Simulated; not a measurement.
# AlN (P6_3mc): the gap up the ladder of methods, part 2 of 2

Aim: the gap of AlN (P6_3mc) at several levels of theory on one structure, with the time that each takes.

Density functionals, hybrids and G0W0, plane waves, PAW. Known limits of the many-body steps: finite bands, screening cutoff and k mesh; no spin-orbit coupling in G0W0.

So far. Step 6 (PBE0 on the 6×6×4 mesh): Over mesh and listed points the gap is 6.307 eV, direct, at k = Γ. PBE0 against HSE06: 6.307 − 5.581 = +0.726 eV, with the same mesh, files and cutoff, and both edges at the same k points. Step 7 (DDH-PBE0 on the 6×6×4 mesh): Over mesh and listed points the gap is 6.064 eV, direct, at k = Γ. DDH-PBE0 against PBE0: 6.064 − 6.307 = −0.243 eV, with the same mesh, files and cutoff, and both edges at the same k points.

The database entry behind the starting cell differs from later determinations by our own check (inner coordinate u about 0.002 short), so it need not match the best structure at ambient conditions.

In doubt: masses and optical values from hybrid runs of this build are listed as unsure (step 9), which bears on the screening that GW takes from such a start.

**8. G0W0@PBE, 6×6×4 mesh, 268 empty bands, screening to 200 eV**

G0W0 replaces the xc potential by a self-energy built once from the orbitals of the start. Levels are corrected in the window of bands that the input names, at points of the mesh.

This step: G0W0 on PBE, plane waves, PAW.

Input file input.yaml:

```yaml
crystal:
  lattice:
    - [3.113, 0.0, 0.0]
    - [-1.5565, 2.695937082, 0.0]
    - [0.0, 0.0, 4.981]
  atoms:
    - { symbol: Al, position: [0.3333333333, 0.6666666667, 0.0] }
    - { symbol: Al, position: [0.6666666667, 0.3333333333, 0.5] }
    - { symbol: "N", position: [0.3333333333, 0.6666666667, 0.38] }
    - { symbol: "N", position: [0.6666666667, 0.3333333333, 0.88] }
kpoints:
  mp_grid: { grid: [6, 6, 4] }
hamiltonian:
  xc: pbe
  pseudopotentials: { kind: paw, paw: { folder: "./paw" } }
scf:
  occupations: { method: fixed }
gw:
  n_empty_bands: 268
  ecut_chi: 200.0
  qp_bands: [v2, c2]
  qp_kpoints: band_edges
  screening: { model: contour_deformation }
```

On the command line:

```bash
$ dft run input.yaml --threads 3 --pin off --max-ram 92160MiB --backend cuda --events-out ev --progress --plain --runs-dir out --devices 1 --max-vram 13GiB
```

Numbers of over 12 decimals in the logs are rounded to 6 here.

The program printed:

```text
GPUs: using 1 of 1 available (devices: 1).
[...]
GPU FFT provider: cuFFT
GPU libraries: cuBLAS 13.8.2, cuFFT 12.4.0, cuSOLVER 12.3.4
Crystal: 4 atoms, lattice volume = 41.803 Å³
Basis set: ecut = 420 eV, 809 PW (Γ)
Bands: 12, of which v1, the nominal top of the filled ones, is band 8 counted from 1 (7 counted from 0)
Symmetry: 12 space group operations
[...]
k-points: 21 of 144 (time reversal used)
[...]
1    10     13.8987    -8.2310    -4.5469   -13.5497  0.8182    14.6752    14.6705  root
[...]
20     7      6.3358   -21.7364     3.1127   -17.4712  0.7773     5.1698     5.1833  root
    20     8      6.3358   -21.7364     3.1127   -17.4712  0.7773     5.1698     5.1833  root
    20     9     14.5445    -6.8458    -4.6958   -12.2056  0.8046    15.2128    15.2085  root
    20    10     14.5445    -6.8458    -4.6958   -12.2056  0.8046    15.2128    15.2085  root
[key lines of the parts left out:]
SCF converged after 7 iterations
Free energy (F): -1848.508205 eV
Fermi energy:    7.112566 eV
```

Elapsed: 18 s, on 1 × NVIDIA H100 80GB HBM3 (shared by 6 runs) with 3 threads of AMD EPYC 7R13 (Zen 3), shared host; peak memory 1.4 GiB.

Numbers from this step:

| Quantity | Value |
| --- | --- |
| bands summed | 276 |
| RPA ε∞ on this mesh (eigenvalues) | 4.212, 4.212, 4.363 |
| plane waves in the screening matrix | 287 |
| G0W0 gap over the corrected points | 5.915 eV |
| k of the valence top | 0, 0, 0 |
| k of the conduction bottom | 0, 0, 0 |
| starting gap on the mesh | 4.213 eV |
| Z at the valence top | 0.7803 |
| Z at the conduction bottom | 0.8156 |
| least direct G0W0 gap over the corrected points | 5.915 eV |

Over 15 of 21 irreducible mesh points the G0W0 gap is 5.915 eV, direct, at k = Γ. The PBE gap of this run on the mesh is 4.213 eV. The two states that bound the G0W0 gap lie that far apart at the start, so the correction of the gap is 5.915 − 4.213 = +1.702 eV.

**9. G0W0@HSE06, 6×6×4 mesh, 124 empty bands, screening to 120 eV**

This step: G0W0 on HSE06, plane waves, PAW.

Edit input.yaml of step 8 so:

```diff
@@ -13,3 +13,3 @@
 hamiltonian:
-  xc: pbe
+  xc: hse06
   pseudopotentials: { kind: paw, paw: { folder: "./paw" } }
@@ -18,4 +18,4 @@
 gw:
-  n_empty_bands: 268
-  ecut_chi: 200.0
+  n_empty_bands: 124
+  ecut_chi: 120
   qp_bands: [v2, c2]
```

The program printed:

```text
GPUs: using 1 of 1 available (devices: 1).
[...]
GPU FFT provider: cuFFT
GPU libraries: cuBLAS 13.8.2, cuFFT 12.4.0, cuSOLVER 12.3.4
Crystal: 4 atoms, lattice volume = 41.803 Å³
Basis set: ecut = 420 eV, 809 PW (Γ)
Bands: 12, of which v1, the nominal top of the filled ones, is band 8 counted from 1 (7 counted from 0)
Symmetry: 12 space group operations
[...]
k-points: 21 of 144 (time reversal used)
[...]
1     9     12.7622    -9.6565    -3.8047   -14.1190  0.8352    13.4223    13.4199  root
     1    10     14.4767    -7.9715    -4.1682   -12.7772  0.8420    15.1166    15.1142  root
[...]
20     7      5.3437   -21.7439     3.0348   -18.4050  0.8072     5.0390     5.0396  root
    20     8      5.3437   -21.7439     3.0348   -18.4050  0.8072     5.0390     5.0396  root
    20     9     15.1022    -6.5009    -4.2800   -11.3187  0.8309    15.6421    15.6400  root
    20    10     15.1022    -6.5009    -4.2800   -11.3187  0.8309    15.6421    15.6400  root
[key lines of the parts left out:]
Free energy (F): -1849.437205 eV
Fermi energy:    6.194256 eV
```

It took 42 s on 1 × NVIDIA H100 80GB HBM3 (shared by 6 runs) with 3 threads; peak memory 1.4 GiB.

This step gave:

```yaml
bands_summed: 132
rpa_eps_infinity_on_this_mesh_eigenvalues: 3.574, 3.574, 3.684
plane_waves_in_the_screening_matrix: 135
g0w0_gap_over_the_corrected_points: 6.444 eV
k_of_the_valence_top: 0, 0, 0
k_of_the_conduction_bottom: 0, 0, 0
starting_gap_on_the_mesh: 5.581 eV
z_at_the_valence_top: 0.8100
z_at_the_conduction_bottom: 0.8403
least_direct_g0w0_gap_over_the_corrected_points: 6.444 eV
```

Over 15 of 21 irreducible mesh points the G0W0 gap is 6.444 eV, direct, at k = Γ. The HSE06 gap of this run on the mesh is 5.581 eV. The two states that bound the G0W0 gap lie that far apart at the start, so the correction of the gap is 6.444 − 5.581 = +0.863 eV. G0W0@HSE06 against G0W0@PBE with 132 bands (a further run, in the table below): 6.444 − 5.806 = +0.638 eV, with the same mesh, files and cutoffs, and both edges at the same k points.

**10. G0W0@LDA, 6×6×4 mesh, 124 empty bands, screening to 120 eV**

This step: G0W0 on LDA, plane waves, PAW.

Edit input.yaml of step 9 so:

```diff
@@ -13,3 +13,3 @@
 hamiltonian:
-  xc: hse06
+  xc: lda
   pseudopotentials: { kind: paw, paw: { folder: "./paw" } }
```

The program printed:

```text
[...]
GPUs: using 1 of 1 available (devices: 1).
[...]
GPU FFT provider: cuFFT
GPU libraries: cuBLAS 13.8.2, cuFFT 12.4.0, cuSOLVER 12.3.4
Crystal: 4 atoms, lattice volume = 41.803 Å³
Basis set: ecut = 420 eV, 809 PW (Γ)
Bands: 12, of which v1, the nominal top of the filled ones, is band 8 counted from 1 (7 counted from 0)
Symmetry: 12 space group operations
[...]
1    10     13.5024    -8.3073    -4.5024   -13.9650  0.8176    14.6686    14.6576  root
[...]
20     7      6.0309   -21.7005     3.3157   -17.6517  0.7783     5.2926     5.2978  root
    20     8      6.0309   -21.7005     3.3157   -17.6517  0.7783     5.2926     5.2978  root
    20     9     14.1198    -6.9187    -4.6523   -12.6642  0.8039    15.2253    15.2130  root
    20    10     14.1198    -6.9187    -4.6523   -12.6642  0.8039    15.2253    15.2130  root
[key lines of the parts left out:]
SCF converged after 6 iterations
Free energy (F): -1779.695783 eV
Fermi energy:    6.815459 eV
```

It took 19 s on 1 × NVIDIA H100 80GB HBM3 (shared by 6 runs) with 3 threads; peak memory 1.1 GiB.

This step gave:

- bands summed: 132
- RPA ε∞ on this mesh (eigenvalues): 4.305, 4.305, 4.449
- plane waves in the screening matrix: 135
- G0W0 gap over the corrected points: 5.816 eV
- k of the valence top: 0, 0, 0
- k of the conduction bottom: 0, 0, 0
- starting gap on the mesh: 4.237 eV
- Z at the valence top: 0.7815
- Z at the conduction bottom: 0.8151
- least direct G0W0 gap over the corrected points: 5.816 eV

Over 15 of 21 irreducible mesh points the G0W0 gap is 5.816 eV, direct, at k = Γ. The LDA gap of this run on the mesh is 4.237 eV. The two states that bound the G0W0 gap lie that far apart at the start, so the correction of the gap is 5.816 − 4.237 = +1.579 eV. G0W0@LDA against G0W0@HSE06 with 132 bands: 5.816 − 6.444 = −0.628 eV, with the same mesh, files and cutoffs, and both edges at the same k points. The program's warnings for this run: pseudo functional mismatch.

**11. The ladder**

Each gap is the least one over the points named; times are wall times on shared hosts, not benchmarks. A G0W0 time includes the run's own self-consistent start. Runs with listed points see these and the mesh alone, so an edge that moves elsewhere is missed. Rows marked * are further runs, not shown as steps, whose inputs differ from the G0W0 step on the same start in the columns given; solver thresholds can differ too.

| level | mesh | files, cutoff | bands summed, screening | points | gap (eV) | valence top | conduction bottom | least direct gap (eV) | time |
| --- | --- | --- | --- | --- | --- | --- | --- | --- | --- |
| LDA | 12×12×6 | soft_1 PAW, 420 eV | - | mesh and listed points | 4.238 | Γ | Γ | 4.238 | 13 s |
| PBE | 12×12×6 | soft_1 PAW, 420 eV | - | mesh and path | 4.214 | Γ | Γ | 4.214 | 5.8 s |
| r2SCAN | 12×12×6 | soft_1 PAW, 500 eV | - | mesh and listed points | 4.851 | Γ | Γ | 4.851 | 17 s |
| HSE06 | 6×6×4 | soft_1 PAW, 420 eV | - | mesh and listed points | 5.581 | Γ | Γ | 5.581 | 31 s |
| PBE0 | 6×6×4 | soft_1 PAW, 420 eV | - | mesh and listed points | 6.307 | Γ | Γ | 6.307 | 32 s |
| DDH-PBE0 | 6×6×4 | soft_1 PAW, 420 eV | - | mesh and listed points | 6.064 | Γ | Γ | 6.064 | 33 s |
| G0W0@PBE* | 6×6×4 | soft_1 PAW, 420 eV | 52, 60 eV | 15 of 21 irreducible mesh points | 5.484 | Γ | Γ | 5.484 | 17 s |
| G0W0@PBE* | 6×6×4 | soft_1 PAW, 420 eV | 132, 120 eV | 15 of 21 irreducible mesh points | 5.806 | Γ | Γ | 5.806 | 20 s |
| G0W0@PBE | 6×6×4 | soft_1 PAW, 420 eV | 276, 200 eV | 15 of 21 irreducible mesh points | 5.915 | Γ | Γ | 5.915 | 18 s |
| G0W0@PBE* | 6×6×2 | soft_1 PAW, 420 eV | 132, 120 eV | 12 of 14 irreducible mesh points | 5.822 | Γ | Γ | 5.822 | 23 s |
| G0W0@HSE06 | 6×6×4 | soft_1 PAW, 420 eV | 132, 120 eV | 15 of 21 irreducible mesh points | 6.444 | Γ | Γ | 6.444 | 42 s |
| G0W0@LDA | 6×6×4 | soft_1 PAW, 420 eV | 132, 120 eV | 15 of 21 irreducible mesh points | 5.816 | Γ | Γ | 5.816 | 19 s |

**12. Results**

```json
{
  "LDA, over mesh and listed points": "4.238 eV",
  "PBE, over mesh and path": "4.214 eV",
  "r2SCAN, over mesh and listed points": "4.851 eV",
  "HSE06, over mesh and listed points": "5.581 eV",
  "PBE0, over mesh and listed points": "6.307 eV",
  "DDH-PBE0, over mesh and listed points": "6.064 eV",
  "G0W0@PBE (276 bands, 6×6×4), over 15 of 21 irreducible mesh points": "5.915 eV",
  "G0W0@HSE06, over 15 of 21 irreducible mesh points": "6.444 eV",
  "G0W0@LDA, over 15 of 21 irreducible mesh points": "5.816 eV",
  "known limits": "finite bands, screening cutoff and k mesh; no spin-orbit coupling in G0W0"
}
```

The rows run from 4.214 eV (PBE) to 6.444 eV (G0W0@HSE06). They differ in mesh, plane-wave cutoff, bands and screening cutoff of G0W0 and the points over which the gap was sought as well as in level, so only pairs that share these are like for like. PBE against LDA: 4.214 − 4.238 = −0.024 eV, with the same mesh, files and cutoff, and both edges at the same k points. PBE0 against HSE06: 6.307 − 5.581 = +0.726 eV, with the same mesh, files and cutoff, and both edges at the same k points. DDH-PBE0 against PBE0: 6.064 − 6.307 = −0.243 eV, with the same mesh, files and cutoff, and both edges at the same k points. G0W0@HSE06 against G0W0@PBE with 132 bands: 6.444 − 5.806 = +0.638 eV, with the same mesh, files and cutoffs, and both edges at the same k points. G0W0@LDA against G0W0@HSE06 with 132 bands: 5.816 − 6.444 = −0.628 eV, with the same mesh, files and cutoffs, and both edges at the same k points. The dielectric-dependent hybrid took 0.222 of exact exchange, against 0.25 in PBE0. G0W0@PBE (276 bands, 6×6×4) moves the gap of its own start on the mesh by 5.915 − 4.213 = +1.702 eV, between the same two levels. Both edges that PBE shows over mesh and path lie at k points where levels were corrected. Levels at other points were not corrected, so a lower G0W0 gap elsewhere in the zone is not ruled out. G0W0@HSE06 moves the gap of its own start on the mesh by 6.444 − 5.581 = +0.863 eV, between the same two levels. Both edges that HSE06 shows over mesh and listed points lie at k points where levels were corrected. Levels at other points were not corrected, so a lower G0W0 gap elsewhere in the zone is not ruled out. G0W0@LDA moves the gap of its own start on the mesh by 5.816 − 4.237 = +1.579 eV, between the same two levels. Both edges that LDA shows over mesh and listed points lie at k points where levels were corrected. Levels at other points were not corrected, so a lower G0W0 gap elsewhere in the zone is not ruled out. For G0W0@PBE: from 52 bands and 60 eV to 276 bands and 200 eV the gap moves by 5.915 − 5.484 = +0.431 eV (rung by rung 5.484, 5.806, 5.915 eV); bands and screening cutoff rise together, so their parts are not told apart. A line in one over the bands through the two highest rungs gives 5.915 + (5.915 − 5.806) × 132 / (276 − 132) = 6.015 eV, and through the pair below 5.806 + (5.806 − 5.484) × 52 / (132 − 52) = 6.015 eV. The two agree within 0.03 eV and the same two states bound the gap in each rung, so 6.015 eV is taken as an estimate of the limit on this mesh. The other G0W0 rows are shown at one basis each (132 bands), so their distance from the limit is not known here. With the 6×6×2 mesh in place of the 6×6×4 mesh and all else as in the G0W0@PBE row with 132 bands, the gap differs by 5.822 − 5.806 = +0.016 eV, and that of the start by 4.214 − 4.213 = +0.001 eV. For G0W0@LDA: the program's warnings for this run: pseudo functional mismatch. The G0W0 runs are scalar-relativistic. G0W0@PBE runs of this series with other atomic data on the same mesh, not shown as steps, give 5.761 eV (hard PAW, 900 eV, 140 bands, screening to 120 eV; the table's row with the same empty bands and screening cutoff has 5.806 eV); where bands and cutoffs differ too, the part of the files is not isolated.

[Paths, hosts, dates, memory and timing lines, banners, echoed tables and standing remarks are left out of the program output.]

[Logs are printed without paths, hosts, clocks, repeated set-up lines and the standing remarks that a program may print on its own settings, such as how far it seeks lower states.]

[Runs of the session that timed out or met a known fault of the program may be left out.]

[Cells called generated may have been cut or substituted from an entry of the Crystallography Open Database or the Materials Project.]

[Hosts, paths, dates, database ids (printed as entryN), source tags and the programs' standing remarks are cut or masked in the printed files.]

[Where an RPA ε∞ is given, it is that of the G0W0 mesh and is not shown converged in it. Names of k-points follow the symmetry that the program found, which can be lower than the space group named. Band edges on a path are those of the sampled points; other points can move an edge, and change direct to indirect where valleys lie close.]

[Hybrid gaps are those of their k-mesh and are not shown converged in it.]
